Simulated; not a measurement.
# As_O in GaBO3 (R-3c): charge-transition levels and formation energies

Charge states of As_O in GaBO3 (R-3c), set against the band edges. Model: a cell of 80 host atoms with 1 O taken out and 1 As put in.

Calculated with an electronic-structure code; place-levels on PBEsol runs: charge-transition levels and formation energies with image-charge correction and potential alignment at the atomic sites.

### 1. Set-up

The cell holds 80 atoms: 16 Ga, 16 B, 47 O and 1 As. Cell: a = 10.832 Å, b = 10.832 Å, c = 10.832 Å, α = 50.1°, β = 50.1°, γ = 50.1°. It derives from GaBO3 (space group R-3c). Nearest the centre at fractional (0.625, 0.474, 0.276): As46 at 0.00 Å, B63 at 1.38 Å, Ga72 at 1.99 Å, Ga41 at 1.99 Å, O77 at 2.39 Å, O25 at 2.39 Å, O68 at 2.75 Å, O28 at 2.75 Å.

Screening for the image-charge correction: ε∞ = (3.90, 3.90, 3.48), ε0 = (10.39, 10.39, 11.08), computed on the host (DFPT, PBEsol).

The cell's shortest repeat is 9.2 Å.

### 2. What was run first

A transition level is the Fermi level at which two charge states cost the same, so each charge needs its own total energy, at its own relaxed structure.

Random displacements of about 0.08 Å break the site symmetry at the start, so that the relaxation can reach a distorted minimum if there is one. Forces are taken at one point at (¼, ¼, ¼). The cell holds 1 electron more than the neutral one, with a uniform background that keeps it neutral on the whole.

One state's input; the others differ in charge, spin, start and seed, and in occupations where the table says so.

qm1.relax/input.yaml

```yaml
crystal:
  lattice:
    - [4.58490462, 2.64709591, 9.44984534]
    - [-4.58490462, 2.64709591, 9.44984534]
    - [0.0, -5.29419183, 9.44984534]
  atoms:
    - { symbol: Ga, position: [0.25, 0.25, 0.25] }
    - { symbol: Ga, position: [0.0, 0.0, 0.0] }
[... 1 atom line left out ...]
    - { symbol: B, position: [0.375, 0.375, 0.375] }
[... 10 atom lines left out ...]
    - { symbol: O, position: [0.47446154, 0.27553846, 0.625] }
[... 6 atom lines left out ...]
    - { symbol: Ga, position: [0.0, 0.5, 0.0] }
[... 2 atom lines left out ...]
    - { symbol: O, position: [0.47446154, 0.77553846, 0.125] }
[... 1 atom line left out ...]
    - { symbol: O, position: [0.27553846, 0.625, 0.47446154] }
    - { symbol: O, position: [0.375, 0.52553846, 0.22446154] }
[... 12 atom lines left out ...]
    - { symbol: Ga, position: [0.75, 0.25, 0.25] }
[... 2 atom lines left out ...]
    - { symbol: B, position: [0.875, 0.375, 0.375] }
    - { symbol: O, position: [0.97446154, 0.27553846, 0.125] }
    - { symbol: As, position: [0.625, 0.47446154, 0.27553846] }
    - { symbol: O, position: [0.77553846, 0.125, 0.47446154] }
[... 1 atom line left out ...]
    - { symbol: O, position: [0.72446154, 0.375, 0.02553846] }
    - { symbol: O, position: [0.52553846, 0.22446154, 0.375] }
[... 2 atom lines left out ...]
    - { symbol: B, position: [0.625, 0.125, 0.625] }
[... 5 atom lines left out ...]
    - { symbol: O, position: [0.72446154, 0.375, 0.52553846] }
[... 3 atom lines left out ...]
    - { symbol: B, position: [0.625, 0.625, 0.125] }
[... 4 atom lines left out ...]
    - { symbol: O, position: [0.875, 0.52553846, 0.22446154] }
[... 1 atom line left out ...]
    - { symbol: O, position: [0.52553846, 0.72446154, 0.375] }
[... 1 atom line left out ...]
    - { symbol: Ga, position: [0.5, 0.5, 0.5] }
[... 4 atom lines left out ...]
    - { symbol: O, position: [0.77553846, 0.625, 0.97446154] }
[... 2 atom lines left out ...]
    - { symbol: O, position: [0.52553846, 0.72446154, 0.875] }
  host:
    repeats: [2, 2, 2]
    atoms:
      - { symbol: Ga, position: [0.5, 0.5, 0.5] }
      - { symbol: Ga, position: [0.0, 0.0, 0.0] }
      # ... 8 more atoms of the perfect host
total_charge: -1
basis:
  ecutwfc: 420
  xc_grid: 2
hamiltonian:
  xc: pbesol
kpoints:
  mp_grid: { grid: [1, 1, 1], shift: [0.25, 0.25, 0.25] }
scf:
  occupations: { method: fixed }
  max_iter: 100
output:
  forces: true
  charged_corrections:
    epsilon: [3.9, 3.9, 3.48]
    static_epsilon: [10.39, 10.39, 11.08]
    defect_position: [0.625, 0.474446, 0.275554]
relax:
  f_tol: 0.02
  max_steps: 80
  random_displacement: { amplitude: 0.08, seed: 145 }
checkpoint:
  write: "../qm1.relax.run"
  compress: false
  write_wavefunctions: true
  write_every: 100000
```

Command:

```bash
dft run input.yaml --threads 4 --pin off --max-ram 6594MiB --backend cpu --events-out ev --progress --plain --runs-dir out
```

The run of this state that the levels use, under PBEsol:

qm1.point/input.yaml

```yaml
crystal:
  checkpoint: "../qm1.relax.run"
  host: checkpoint
total_charge: -1
basis:
  ecutwfc: 420
  xc_grid: 2
hamiltonian:
  xc: pbesol
kpoints:
  mp_grid: { grid: [1, 1, 1], shift: [0.25, 0.25, 0.25] }
scf:
  occupations: { method: fixed }
  max_iter: 100
output:
  forces: true
  eigenvalues: true
  charged_corrections:
    epsilon: [3.9, 3.9, 3.48]
    static_epsilon: [10.39, 10.39, 11.08]
    defect_position: [0.625, 0.474446, 0.275554]
  eigenstates: { localisation: true }
  populations: true
  band_densities: [{ bands: [v1, v1] }, { bands: [c1, c1] }]
  write_density: true
  write_potential: true
  volumetric_format: npy
  elf: true
checkpoint:
  read: "../qm1.relax.run"
  write: "../qm1.point.run"
  compress: false
  write_wavefunctions: false
  write_every: 100000
```

Relaxations under PBEsol at one point at (¼, ¼, ¼); times on 4 threads of Arm Neoverse V2, shared host:

```tsv
charge	moment (μB)	occupations	outcome	steps	largest displacement against the far atoms (Å)	time
−1	0	fixed	converged	11	0.53	2.4 min
0	1	fixed	converged	8	0.37	3.6 min
```

Single points under PBEsol at one point at (¼, ¼, ¼); times on 4 threads of Arm Neoverse V2, shared host:

```tsv
charge	moment (μB)	occupations	outcome	time
−1	0	fixed	converged	16 s
0	1	fixed	converged	37 s
```

Distances (Å) from As46 to the nearest atoms after relaxation with PBEsol:

```tsv
charge	moment (μB)	1.	2.	3.	4.	5.	6.
−1	0	B 1.91	B 2.11	Ga 2.20	Ga 2.23	O 2.61	O 2.63
0	1	B 1.87	Ga 2.22	Ga 2.22	O 2.72	O 2.73	O 2.74
```

### 3. Placing the levels, PBEsol

A charged cell interacts with its images and the background, and its potential has another zero than the host's. place-levels removes the first by a point-charge model, screened by the static dielectric constant since the ions have relaxed around the charge, and the second by comparing potentials at atoms far from the defect.

The host is a run of the defect-free crystal in the same cutoffs, grids and k-points, so that basis and sampling errors cancel in part in the differences. Chemical potentials are energies per atom of O (O2 molecule) and As (grey arsenic (A7)), run with the same functional and cutoff.

levels.point.yaml

```yaml
host:
  run: host.point.run
states: [qm1.point.run, q0_M1.point.run]
geometry_from:
  qm1.point.run: qm1.relax.run
  q0_M1.point.run: q0_M1.relax.run
  host.point.run: host.relax.run
chemical_potentials:
  O:
    energy: -558.282649
    dataset: "<sha256 of the dataset>"
  As:
    energy: -4813.023712
    dataset: <sha256 of the dataset>
```

Command:

```bash
dft place-levels levels.point.yaml -- --threads 4 --pin off --max-ram 6594MiB
```

Numbers of over 12 decimals in the logs are rounded to 6 here.

The program printed:

```text
[... repeated set-up lines and file paths are left out, and long positions are rounded to six places ...]
(0/-1) 2.973 eV above the valence edge, 1.183 eV under the conduction edge
formation energy of charge 0: +8.890 eV with the Fermi level at the valence edge
formation energy of charge -1: +11.863 eV with the Fermi level at the valence edge
  edges by pbesol of host.levels_from (<dir>), its mesh sampled to repeats of 9.17 Å (the valence edge +0.044 eV and the conduction edge -0.056 eV from those of the host's own run), gap 4.155 eV; the host is sampled to repeats of 9.17 Å
  the defect's cells are sampled to repeats of 9.17 Å, like sampling
  charge 0: +0.000 eV for its dipole among its images, +0.000 omitted
  charge -1: -93541.9476 eV with its correction of -0.090 eV, at epsilon [10.39, 10.39, 11.08], aligned at sites: +0.3098 eV, mean over 35 atomic sites at or beyond 4.58 Å from the defect at [0.6250, 0.4744, 0.2756], with +0.000000 for the charge's moments [...]
  of states[1] (q0_M1.point.run): stability_check_not_made
  of states[0] (qm1.point.run): how wide its charge is, is not read beside other atoms or cores, and a band state would take no correction. [...]
Finding the band edges on the unit cell
scf.lower_state_search is light: the run mostly follows only what its SCF or, in some runs, a test of equal spin channels shows. [...]
Engine: dft, aarch64-unknown-linux-gnu
Pseudopotentials: kind: paw
Pseudopotential: Ga, paw, valence charge 13, recommended cutoff 420 eV (normal), Ga.paw, content sha256 <sha256 of the dataset>
Pseudopotential: B, paw, valence charge 3, recommended cutoff 420 eV (normal), B.paw, content sha256 <sha256 of the dataset>
Pseudopotential: O, paw, valence charge 6, recommended cutoff 420 eV (normal), O.paw, content sha256 <sha256 of the dataset>
Functional definition: PBEsol
  name "PBEsol"
  cite "Perdew et al., Phys. Rev. Lett. 100, 136406 (2008) doi:10.1103/PhysRevLett.100.136406"
  cite "Perdew, Burke & Ernzerhof, Phys. Rev. Lett. 77, 3865 (1996) doi:10.1103/PhysRevLett.77.3865"
  parent pbesol
  exchange = pbesol_x
  correlation = pbesol_c
Crystal: 10 atoms, lattice volume = 86.017 Å³
Basis set: ecut = 420 eV, 1659 PW (Γ), exchange–correlation on 80×80×80 points (8 copies of the dense FFT grid, shifted against one another)
Bands: 44, of which v1, the nominal top of the filled ones, is band 34 counted from 1 (33 counted from 0)
Symmetry: 12 space group operations
Space group: R-3c (ITA 167), of the structure as read, at distance tolerance 4.4e-5 Å
k-points: 4 of 8
Non-local potential: Ga, projectors of the file, l = 0: 2, l = 1: 2, l = 2: 3, l = 3: 1
Non-local potential: B, projectors of the file, l = 0: 2, l = 1: 2, l = 2: 1
Non-local potential: O, projectors of the file, l = 0: 2, l = 1: 2, l = 2: 1
PAW form: soft (Blöchl's): semilocal exchange-correlation on the pseudo side does not see the compensation charge
PAW frozen core: Ga, regenerated for the run's functional, and the local potential with it (the file was generated under x = pbe(κ = 0.804, μ = 0.219515), c = pbe(β = 0.066725))
PAW frozen core: B, regenerated for the run's functional, and the local potential with it (the file was generated under x = pbe(κ = 0.804, μ = 0.219515), c = pbe(β = 0.066725))
PAW frozen core: O, regenerated for the run's functional, and the local potential with it (the file was generated under x = pbe(κ = 0.804, μ = 0.219515), c = pbe(β = 0.066725))
PAW one-centre angular grid: Ga, 590 points (default); XC on 64 Gauss nodes
PAW one-centre angular grid: B, 110 points (default); XC on 64 Gauss nodes
PAW one-centre angular grid: O, 110 points (default); XC on 64 Gauss nodes
Initial density: superposition of atomic densities (neutral atoms: chi_scale 0, normalization atom), corrected by the library's trained network
Initial wavefunctions: pseudopotential atomic-orbital guess
Functional: x = pbesol(κ = 0.804, μ = 0.123457), c = pbesol(β = 0.046)
SCF iter   1: F=—  HF=-11163.377461 eV  |F-HF|=—  |Δ(HF+E_count)|=         —  Δρ=1.48e-2  dr2=1.37e-1  ethr=1.77e-3  ⟨swp⟩=4.8  Hψ=586  notcnv=0  defer=32
all-band conjugate gradients solve this SCF's bands
preconditioner: auto → Resta (q_TF=auto, 2.623 Å⁻¹)  ε∞=4.3  [insulator: Δε(μ)=4.132 eV  Ē_g=18.160 eV  n_scr=20 (ndim 8)  ℏωp=33.0 eV  f_vac=0.000  ε∞_Penn≈4.3]
SCF iter   2: F=—  HF=-11163.337135 eV  |F-HF|=—  |Δ(HF+E_count)|=   4.03e-2  Δρ=2.23e-3  dr2=3.60e-3  ethr=2.01e-4  ⟨swp⟩=2.2  Hψ=298  notcnv=0  defer=32
SCF iter   3: F=—  HF=-11163.336875 eV  |F-HF|=—  |Δ(HF+E_count)|=   2.61e-4  Δρ=1.10e-3  dr2=8.66e-4  ethr=5.30e-6  ⟨swp⟩=2.8  Hψ=276  notcnv=0  defer=32
SCF iter   4: F=—  HF=-11163.336949 eV  |F-HF|=—  |Δ(HF+E_count)|=   7.41e-5  Δρ=2.90e-4  dr2=4.53e-5  ethr=1.27e-6  ⟨swp⟩=2.5  Hψ=279  notcnv=0  defer=32
SCF iter   5: F=—  HF=-11163.336918 eV  |F-HF|=—  |Δ(HF+E_count)|=   3.07e-5  Δρ=1.15e-4  dr2=6.63e-6  ethr=6.66e-8  ⟨swp⟩=2.0  Hψ=260  notcnv=0  defer=20
SCF iter   6: F=—  HF=-11163.336923 eV  |F-HF|=—  |Δ(HF+E_count)|=   4.92e-6  Δρ=1.57e-5  dr2=1.96e-7  ethr=9.75e-9  ⟨swp⟩=2.0  Hψ=249  notcnv=0  defer=20
SCF iter   7: F=-11163.336923 eV  HF=-11163.336923 eV  |F-HF|=3.02e-10  |Δ(HF+E_count)|=   1.35e-7  Δρ=2.66e-6  dr2=5.01e-9  ethr=1.47e-10  ⟨swp⟩=9.8  Hψ=638  notcnv=0
SCF 1 converged in 7 iterations: F = -11163.336923 eV  dr2 = 5.01e-9
  greatest PAW one-centre occupation: 0.998 electrons in one spin orbital (limit 2), on the Ga atom at site 0 (counted from 0), in its partial waves of l = 2
NSCF: frozen V_eff on 32 k-points
NSCF: frozen V_eff on 32 k-points
[...]
SCF converged after 7 iterations
Free energy (F): -11163.336923 eV
Harris-Foulkes:  -11163.336923 eV  (|F-HF|=3.02e-10)
Internal energy: -11163.336923 eV  (E = F + TS)
E sigma→0 (E₀):  -11163.336923 eV
Fermi energy:    7.582255 eV
--- Per-component energies (eV) ---
  E_band       = -70.952106
  E_kinetic    = 1388.556775
  E_local      = -5529.824826  (includes V_loc(G=0)·N_el)
  E_nonlocal   = 1186.600693
  E_hartree    = 2358.631529
  E_xc         = -632.618752
  E_vxc        = -747.358157  (∫ρ·V_xc dr)
  E_paw        = -4991.236943  (= ΣΔE_a)
  E_vpaw       = -1086.203553  (= ΣTr[D̂ρ^β])
  E_aug_tail   = 0.014868  (compensation charges beyond the density's cutoff)
  E_ewald      = -4945.427372
  E_core_change = 1.967105  (= ΣΔE_core)
  E_smearing   = -0.000000  (= −TS)
  E_closure    = 0.000000  (closes the sum)
  Σ components = -11163.336923   (vs F -11163.336923, Δ=0.00e0)
  [band-id]    e_kinetic+e_local+e_nonlocal+2·e_hartree+e_vxc+e_vpaw+e_augmentation_tail = -70.951141   (vs E_band -70.952106, Δ=9.65e-4)
--- Band table (eV) ---
  k-point 0: bands = ["-12.3048", "-10.9629", "-9.9843", "-9.9843", [... 36 left out ...] "18.4862", "18.6849", "20.2744", "20.2744"]
  k-point 1: bands = ["-11.3839", "-11.2713", "-10.2825", "-10.0418", [... 36 left out ...] "18.7062", "19.4185", "19.9762", "20.0599"]
  [... further k-points left out ...]
  band table: 44 of 44 bands, residual norms ≤ 1.0e-3 eV; checked for missing levels (by up to 5 random probe vectors, on a GPU possibly others besides, in at most 1 round, or by a solve in the whole basis): settled at every k-point
Analysis tables were printed to stdout; those that stand in <dir> are files there too
```

Elapsed: 6 s, on 4 threads of Arm Neoverse V2, shared host.

Reading the cycles: dr2 is the Hartree energy of the density residual (eV), the measure of convergence; HF is the Harris–Foulkes estimate of the energy, which meets the free energy F at convergence.

Under PBEsol the gap is 4.16 eV, (0/−1) 2.97 eV.

Levels between the charges placed, in eV above the valence top:

```tsv
	gap (eV)	(0/−1)
PBEsol	4.16	2.97
```

Corrections by state:

```tsv
charge	moment (μB)	image terms and alignment (eV)	band filling (eV)	ε used	over the lowest of its charge, as the program ranks them, band filling apart (eV)
0	1.0	0.000	-	-	0.000
−1	0.0	-0.090	-	principal values (10.39, 10.39, 11.08)	0.000
```

From the program's caveats on the states, each cut to its opening words:

- charge 0 (1 μB): flagged: stability check not made
- charge −1: how wide its charge is, is not read beside other atoms or cores, and a band state would take no correction
- charge −1: its displacements don't fall off away from the defect: farther atoms stand 0.054 Å off the host's places

Chemical potentials of the elements' reference phases, run alike. Formation energies (elemental references), with the Fermi level at the valence top and at the conduction bottom (gap 4.16 eV):

```tsv
charge	at valence top (eV)	at conduction bottom (eV)	correction included (eV)
0	8.89	8.89	0.00
−1	11.86	7.71	-0.09
```

```csv
Fermi level (eV),lowest formation energy (eV)
0.00,8.89
0.38,8.89
0.75,8.89
1.13,8.89
1.51,8.89
1.89,8.89
2.27,8.89
2.65,8.89
3.02,8.84
3.40,8.46
3.78,8.08
4.16,7.71
```

### 4. Levels against the band edges, LDA

LDA on the same structure is run to see how far the result rests on the functional, though not on the errors that semilocal functionals share.

qm1.lda/input.yaml, as its differences from qm1.point/input.yaml of step 2:

```diff
@@ -8,3 +8,3 @@
 hamiltonian:
-  xc: pbesol
+  xc: lda
 kpoints:
@@ -12,3 +12,3 @@
 scf:
-  occupations: { method: fixed }
+  occupations: { method: fermi_dirac, width: 0.01 }
   max_iter: 100
@@ -27,6 +27,4 @@
   volumetric_format: npy
-  elf: true
 checkpoint:
-  read: "../qm1.relax.run"
-  write: "../qm1.point.run"
+  write: "../qm1.lda.run"
   compress: false
```

Elapsed: 27 s, on 4 threads; peak memory 1.6 GiB; 1.7 min of CPU time.

levels.lda.yaml

```yaml
host:
  run: host.lda.run
states: [qm1.lda.run, q0_M1.lda.run]
geometry_from:
  qm1.lda.run: qm1.relax.run
  q0_M1.lda.run: q0_M1.relax.run
  host.lda.run: host.relax.run
chemical_potentials:
  O:
    energy: -552.351713
    dataset: "<sha256 of the dataset>"
  As:
    energy: -4773.673009
    dataset: <sha256 of the dataset>
```

Command:

```bash
dft place-levels levels.lda.yaml -- --threads 4 --pin off --max-ram 6594MiB
```

The program printed:

```text
(0/-1) 2.966 eV above the valence edge, 1.183 eV under the conduction edge
formation energy of charge 0: +8.825 eV with the Fermi level at the valence edge
formation energy of charge -1: +11.791 eV with the Fermi level at the valence edge
  edges by lda of host.levels_from (<dir>), its mesh sampled to repeats of 9.17 Å (the valence edge +0.044 eV and the conduction edge -0.039 eV from those of the host's own run), gap 4.149 eV; the host is sampled to repeats of 9.17 Å
[... the lines on each state left out ...]
```

It took 5.5 s on 4 threads.

Under LDA the gap is 4.15 eV, (0/−1) 2.97 eV; the stage before (PBEsol) gave a gap of 4.16 eV and levels within 0.01 eV of these.

### 5. What a wrong or other choice does

In this try the input is made faulty on purpose, to show what that does.

Another version of the file is tried.

levels.try1.yaml is levels.point.yaml with these lines changed:

```diff
+defect_position:
+  qm1.point.run: [0.125, 0.9744, 0.7756]
```

Command:

```bash
dft place-levels levels.try1.yaml -- --threads 4 --pin off --max-ram 6594MiB
```

The program printed:

```text
Error: states: the alignment at the far atoms does not stand for every charged run (states[0] (qm1.point.run): no potential alignment: what the cell's atoms and the host's sites leave over but for strayed atoms and the sites that these left (strays included: [...]
```

Wall time 0.13 s (4 threads of Arm Neoverse V2, shared host).

The change: the charge placed away from the defect.

No levels were formed: the file was rejected.

### 6. Side by side

Levels between neighbouring charges, in eV above each run's own valence top:

```tsv
	gap (eV)	(0/−1)	CPU time a state at this stage (restarts are quicker than cold starts)
PBEsol, (¼, ¼, ¼)	4.16	2.97	1.7 min
LDA on PBEsol structures, (¼, ¼, ¼)	4.15	2.97	3 min
```

### 7. What came out

```yaml
gap_of_the_host: 4.16 eV (PBEsol)
level_0_minus_1: 2.97 eV above the valence top
lowest_of_the_charges_placed_just_above_the_valence_top_0p02_ev: 0
lowest_of_the_charges_placed_just_below_the_conduction_bottom_0p02_ev: −1
lowest_formation_energy_at_mid_gap_of_the_charges_run_elemental_references: 8.89 eV
```

Of the charges placed (−1 and 0), the lowest changes at 2.97 eV (0/−1) above the valence top, in a gap of 4.16 eV. Charges above 0 and below −1 were not placed, so these runs say nothing of levels that involve them. States placed: 0 at 1 μB; −1 at 0 μB. Other spin states or structures, where not listed, weren't placed. As is taken at its element; compounds, which aren't counted here, bound the chemical potentials and would shift these formation energies. Limits: one k-point off the zone centre stands for the whole zone; PBEsol makes the gap too small and tends to spread out bound carriers; where a gas molecule sets a chemical potential or the host's formation energy, its binding is uncorrected.

[Logs are printed without paths, hosts, clocks, repeated set-up lines and the standing remarks that a program may print on its own settings, such as how far it seeks lower states.]

[Hosts, paths, dates, database ids (printed as entryN), source tags and the programs' standing remarks are cut or masked in the printed files.]

[Where a table of states has a column of steps, it counts the stored structures, which are thinned; the runs took as many ionic steps or more.]

[A defect's name tells the site on which it was built; relaxed atoms can leave that site.]

[For some hosts the program warned that the k-mesh of the response run may be too coarse for force constants and the static dielectric constant; such warnings are not shown here.]
